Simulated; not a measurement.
# The vacancy V_Na (site 1) in Na3BrO (Pm-3m) at charge +1, part 2 of 2

Wanted: the geometry of V_Na (site 1) at charge +1 in Na3BrO (Pm-3m), and the states that it brings. We take a cell of 60 host atoms with 1 Na taken out.

Plane-wave PAW DFT, PBEsol; relaxation and single points of a defect supercell at fixed charge in a uniform background.

So far: Set-up; Relaxation, PBEsol.

### Step 3. Levels and charges at this geometry

Level of this step: plane-wave PAW DFT, PBEsol; single point of a charged defect supercell on the structure relaxed with PBEsol.

The relaxed structure is kept and the sampling changed to a 2×2×2 shifted mesh. This run also reports how far each state near the gap is spread, and the spin density at the nuclei.

The sampling is now a 2×2×2 shifted mesh.

File qp1_M2.point/input.yaml:

```yaml
crystal:
  checkpoint: "../qp1_M2.relax_smeared.run"
  host: checkpoint
total_charge: 1
basis:
  ecutwfc: 420
  xc_grid: 2
hamiltonian:
  xc: pbesol
kpoints:
  mp_grid: { grid: [2, 2, 2], shift: [0.5, 0.5, 0.5] }
magnetization:
  spin_polarized: true
  initial_magnetization: 2
  spin_locking: { lock_magnetization: hard }
scf:
  occupations: { method: fermi_dirac, width: 0.01 }
  max_iter: 100
output:
  forces: true
  eigenvalues: true
  charged_corrections:
    epsilon: 3.26
    static_epsilon: 9.4
    defect_position: [0.5, 0.5, 0.25]
  eigenstates: { localisation: true }
  populations: true
  efg: {}
checkpoint:
  read: "../qp1_M2.relax_smeared.run"
  write: "../qp1_M2.point.run"
  compress: false
  write_wavefunctions: false
  write_every: 100000
```

The run is started by

```bash
$ dft run input.yaml --threads 4 --pin off --max-ram 7536MiB --backend cpu --events-out ev --progress --plain --runs-dir out
```

Numbers of over 12 decimals in the logs are rounded to 6 here.

Log:

```text
[...]
crystal.checkpoint: the structure is that of <dir>, a `relax` run, at its step 4: its result, under pbesol at a charge of 1 e; 59 atoms read, 0 with a starting moment; crystal.structure_sha256 for this input is
[...]
Crystal: 59 atoms, lattice volume = 1124.429 Å³
Basis set: ecut = 420 eV, 22007 PW (Γ), exchange–correlation on 144×180×128 points (8 copies of the dense FFT grid, shifted against one another)
Bands: 295, of which v1, the nominal top of the filled ones, is band 235 counted from 1 (234 counted from 0)
Symmetry: 1 space group operations
[...]
k-points: 4 of 8 (time reversal used)
[...]
Stability of the state it starts from, as read at its close in the collinear treatment: not read negative (Ritz values of 1 − χ₀K, real part plus size of imaginary part, from 0.78 to 1.0, by its mixing steps under no symmetry); [...]
Starting moments: Σ|m| = 2 μB on 59 of 59 sites; this step starts from the density that it was given
[...]
iter 1 solved again at ethr=6.40e-6 eV; its pass at ethr=3.10e-3 eV (dr2=3.01e-2 eV) is discarded
SCF iter   1: F=—  HF=-91276.132814 eV  |F-HF|=—  |Δ(HF+E_count)|=         —  Δρ=2.11e-3 (↑7.07e-5 ↓2.11e-3)  dr2=3.27e-2  dr2_m=1.20e-2  M=2.000 μB ∫|m|=2.187 μB  β_m=0.30  ethr=6.40e-6  ⟨swp⟩=6.2  Hψ=15694  notcnv=0
[...]
spin=Collinear: Kerker preconditioning applied to the charge; magnetization (m = ρ↑ − ρ↓) channel mixes plain (no charge-response kernel on spin).
SCF iter   2: F=—  HF=-91276.135493 eV  |F-HF|=—  |Δ(HF+E_count)|=   2.68e-3  Δρ=3.01e-3 (↑2.37e-4 ↓3.01e-3)  dr2=1.63e-1  dr2_m=2.22e-2  M=2.000 μB ∫|m|=2.192 μB  β_m=0.18  ethr=6.40e-6  ⟨swp⟩=2.0  Hψ=2779  notcnv=0  recentre
[...]
SCF iter  26: F=-91276.134660 eV  HF=-91276.134660 eV  |F-HF|=1.78e-8  |Δ(HF+E_count)|=   1.85e-9  Δρ=5.53e-7 (↑2.52e-7 ↓5.53e-7)  dr2=2.36e-8  dr2_m=7.43e-10  M=2.000 μB ∫|m|=2.186 μB  ethr=1.65e-11  ⟨swp⟩=1.0  Hψ=4725  notcnv=0
SCF 1 converged in 26 iterations: F = -91276.134660 eV  dr2 = 2.36e-8
[...]
SCF converged after 26 iterations
[...]
Magnetization: 2.0000 μB (236.0000 up, 234.0000 down)
Absolute magnetization: 2.1885 μB (∫|ρ↑−ρ↓|, with the PAW one-centre terms)
[...]
Per-site moments (μB) at R_I (Å): [(0.00102727, 0.929291), (0.000493886, 0.935171), (0.00487596, 0.902987), [... 56 left out ...]
Free energy (F): -91276.134660 eV
[...]
Internal energy: -91276.119930 eV  (E = F + TS)
E sigma→0 (E₀):  -91276.127295 eV
Entropy (-TS):   -0.014731 eV (-0.250 meV/atom)
Fermi energy:    3.190431 (↑ 4.544845, ↓ 3.190431) eV
[...]
--- Forces (eV/Å), atoms counted from 1 ---
  atom   1  Na     0.00280379    -0.00399923     0.00047893
  atom   2  Na     0.00019556     0.00006301    -0.00078445
  [... 1 atom left out ...]
  atom   4  Na     0.00539642     0.00169170    -0.00173376
  atom   5  Na     0.00395486     0.00498094    -0.00368627
  [... 3 atoms left out ...]
  atom   9  Na     0.00114307    -0.00529792     0.00151996
  [... 5 atoms left out ...]
  atom  15  O     -0.01278049     0.00670168    -0.00046104
  [... 8 atoms left out ...]
  atom  24  Na     0.00404724    -0.00377757    -0.00036614
  [... 9 atoms left out ...]
  atom  34  Na    -0.00609556    -0.00374827     0.00258531
  atom  35  Na    -0.00200355    -0.00111877     0.00025481
  [... 1 atom left out ...]
  atom  37  Na    -0.00349951     0.00094596     0.00271752
  [... 5 atoms left out ...]
  atom  43  O      0.01295361     0.00164710     0.00077282
  [... 8 atoms left out ...]
  atom  52  Na    -0.00134501     0.00392222    -0.00146180
  [... 7 atoms left out ...]
  max |Σ_I F_I| component: 6.22e-5 eV/Å
--- PAW observables at the nuclei: V_zz in 10²¹ V/m², potentials from the cell's mean, atoms counted from 1 ---
  [... 6 lines on atoms farther from the defect left out ...]
  atom   4  Na V_zz =    -3.582145   η = 0.0384   by run symmetry: allowed
            electrostatic potential = -976.314525 V   contact ρ = 5876.710135 e/Å³   contact ρ_s (e/Å³): all electrons -0.058902, valence -0.056979
  atom   5  Na V_zz =    -3.641436   η = 0.0464   by run symmetry: allowed
[...]
atom   9  Na V_zz =    -3.654487   η = 0.0434   by run symmetry: allowed
[...]
atom  15  O  V_zz =    +9.787760   η = 0.0066   by run symmetry: allowed
[...]
atom  24  Na V_zz =    -3.657920   η = 0.0435   by run symmetry: allowed
[...]
atom  34  Na V_zz =    -3.638359   η = 0.0465   by run symmetry: allowed
[...]
atom  35  Na V_zz =    -3.576321   η = 0.0390   by run symmetry: allowed
[...]
atom  37  Na V_zz =    -3.655748   η = 0.0441   by run symmetry: allowed
[...]
atom  43  O  V_zz =    +9.805208   η = 0.0063   by run symmetry: allowed
[...]
atom  52  Na V_zz =    -3.654621   η = 0.0438   by run symmetry: allowed
[...]
--- Charged-cell corrections in eV (Makov–Payne, q = +1.000 e, ε = 3.260 of the electrons, 9.400 with the ions) ---
[...]
E_corr1          = +0.589695  (monopole, q²α_M/2εL)
  F Makov-Payne    = n/a  (the rows are of the electrons' constant alone; dft place-levels tells what screens the charge)
[...]
--- Band table (eV; the first three rows and the last of 8) ---
[...]
[... further k-points left out ...]
--- Löwdin populations: 59 sites ---
  site symbol       q [e]    m [muB]
     0     Na      8.3260    -0.0031
     1     Na      8.3267    -0.0029
  [... 1 atom left out ...]
     3     Na      8.3163    -0.0049
     4     Na      8.3169    -0.0047
  [... 3 atoms left out ...]
     8     Na      8.3173    -0.0049
  [... 5 atoms left out ...]
    14      O      7.0623     0.4339
  [... 8 atoms left out ...]
    23     Na      8.3172    -0.0049
  [... 9 atoms left out ...]
    33     Na      8.3170    -0.0047
    34     Na      8.3164    -0.0050
  [... 1 atom left out ...]
    36     Na      8.3172    -0.0049
  [... 5 atoms left out ...]
    42      O      7.0620     0.4345
  [... 8 atoms left out ...]
    51     Na      8.3173    -0.0049
  [... 7 atoms left out ...]
  spilling = 0.004108 (of n_electrons = 470.000000)
```

Elapsed: 3.8 min, on 4 threads of Intel Xeon 6975P-C (Granite Rapids), shared host; peak memory 6.1 GiB; 14 min of CPU time.

Under PBEsol at a 2×2×2 shifted mesh the largest force component on this structure is 0.02 eV/Å.

From eigenstates.tsv, first k-point; energies on the run's zero. The participation number counts the atoms that a state is spread over, of 59; bands count from 0.

```tsv
spin	band	energy (eV)	occupation	participation	largest share on	share
down	229	3.106	1.00	11.4	O14	0.14
down	230	3.113	1.00	12.4	O28	0.14
down	231	3.130	1.00	12.3	O14	0.13
down	232	3.160	0.95	13.4	O58	0.10
down	233	3.180	0.74	14.9	O14	0.11
down	234	3.187	0.60	8.7	O43	0.22
down	235	3.241	0.01	6.9	O43	0.26
down	236	6.239	0.00	57.1	Na33	0.02
down	237	6.805	0.00	57.0	Br39	0.02
down	238	7.229	0.00	56.2	Na1	0.02
down	239	7.456	0.00	53.5	Na53	0.03
up	230	2.977	1.00	10.9	O44	0.17
up	231	2.987	1.00	13.9	O57	0.11
up	232	2.990	1.00	12.1	O28	0.13
up	233	2.994	1.00	12.9	O44	0.12
up	234	3.052	1.00	13.3	O30	0.12
up	235	3.056	1.00	11.8	O59	0.14
up	236	6.221	0.00	56.9	Na33	0.02
up	237	6.782	0.00	56.8	Br39	0.02
up	238	7.202	0.00	56.0	Na1	0.02
up	239	7.436	0.00	53.3	Na53	0.03
up	240	7.868	0.00	54.6	Br39	0.02
```

Valence electrons by atom (Löwdin), nearest atoms first, with the excess over far atoms of the same element, which can also hold differences between inequivalent host sites (the log counts sites from 0):

```tsv
atom	distance from the centre (Å)	electrons	excess
O43	2.43	7.062	-0.152
O15	2.45	7.062	-0.151
Na4	3.02	8.316	-0.012
Na35	3.02	8.316	-0.012
Na52	3.11	8.317	-0.011
Na37	3.11	8.317	-0.011
Na24	3.12	8.317	-0.011
Na34	3.12	8.317	-0.011
```

The largest moments in the atoms' spheres: O43 0.36, O15 0.36, O29 0.11, O59 0.11, O13 0.11, O42 0.11 μB.

Isotropic hyperfine couplings from the contact spin densities (Fermi contact term with core polarisation, no dipolar part), the largest:

```tsv
atom	isotope	distance from the centre (Å)	contact spin density (e/Å³)	A (MHz)
Br54	79Br	5.57	-0.128	-10.7
Br39	79Br	5.56	-0.128	-10.7
Br55	79Br	5.56	-0.103	-8.6
Br12	79Br	5.57	-0.103	-8.6
Br27	79Br	5.58	-0.103	-8.6
Br40	79Br	5.57	-0.103	-8.5
Br56	79Br	3.27	-0.102	-8.5
Br11	79Br	3.28	-0.102	-8.5
Br41	79Br	3.29	-0.101	-8.4
Br26	79Br	3.29	-0.101	-8.4
```

From the caveats of place-levels on the PBEsol run of this state at a 2×2×2 shifted mesh, each cut to its opening words:

- charge +1 (2 μB): it parts from the run at its places by a charge that spreads by about 4.3 Å along one vector (1.6 Å or more is wide), by its potential at epsilon 3.26, taken [...]
- charge +1 (2 μB): a band-filling correction moves a carrier to the host's band edge, which changes its energy by -0.214 eV
- charge +1 (2 μB): its alignment with the host at atomic sites is doubtful: the mean over the far sites moves by +0.0548 eV from their farther parts to their nearer, more than [...]

### Step 4. Results

| Property | Result |
| --- | --- |
| charge | +1 |
| total moment | 2.00 μB, locked in the input |
| energy gained in the first finished relaxation of this state as set up | 0.55 eV, from the randomly displaced start |
| largest displacement from the ideal sites | 0.23 Å |
| atoms nearest to the centre | O 2.43, O 2.45, Na 3.02, Na 3.02, Na 3.11, Na 3.11, Na 3.12, Na 3.12, Na 3.12, Na 3.13 Å |
| states at the filling edge | filled in part |
| largest moment in an atom's sphere | 0.36 μB on O43; 1 other comes within a tenth of that |

In words: At charge +1 the cell relaxes by 0.55 eV from its start (a figure that depends in part on that start) in its first finished relaxation; after the last one (PBEsol) atoms stand up to 0.23 Å from the ideal sites. place-levels (PBEsol) holds charge +1 at 2 μB (lowest) and 0 μB (0.12 eV over the lowest), and puts (+1/0) at 0.00 eV (with band filling) above the valence top, with a gap of 1.94 eV. The energy fell by 0.547 eV from the randomly displaced start; against the sites as typed, Na35 ends farthest off, by 0.23 Å, once the mean shift is taken out. Against a neutral run at the same places, place-levels reads the difference in charge as wide (4.26 Å where it is widest against the cell, wide from 1.57 Å); the carrier so read can be that of either run. Under PBEsol at a 2×2×2 shifted mesh, some levels at the filling edge are filled in part, under a smearing of 0.01 eV. Under PBEsol at a 2×2×2 shifted mesh, the place-levels run that reads this state adds a band-filling term of -0.21 eV, which it does where it finds carriers beyond a band edge of the host. Fixed occupations did not converge here, and a width of 0.01 eV did. Limits: PBEsol makes the gap too small and tends to spread out bound carriers.

[Logs are printed without paths, hosts, clocks, repeated set-up lines and the standing remarks that a program may print on its own settings, such as how far it seeks lower states.]

[Hosts, paths, dates, database ids (printed as entryN), source tags and the programs' standing remarks are cut or masked in the printed files.]

[A defect's name tells the site on which it was built; relaxed atoms can leave that site.]

[For some hosts the program warned that the k-mesh of the response run may be too coarse for force constants and the static dielectric constant; such warnings are not shown here.]
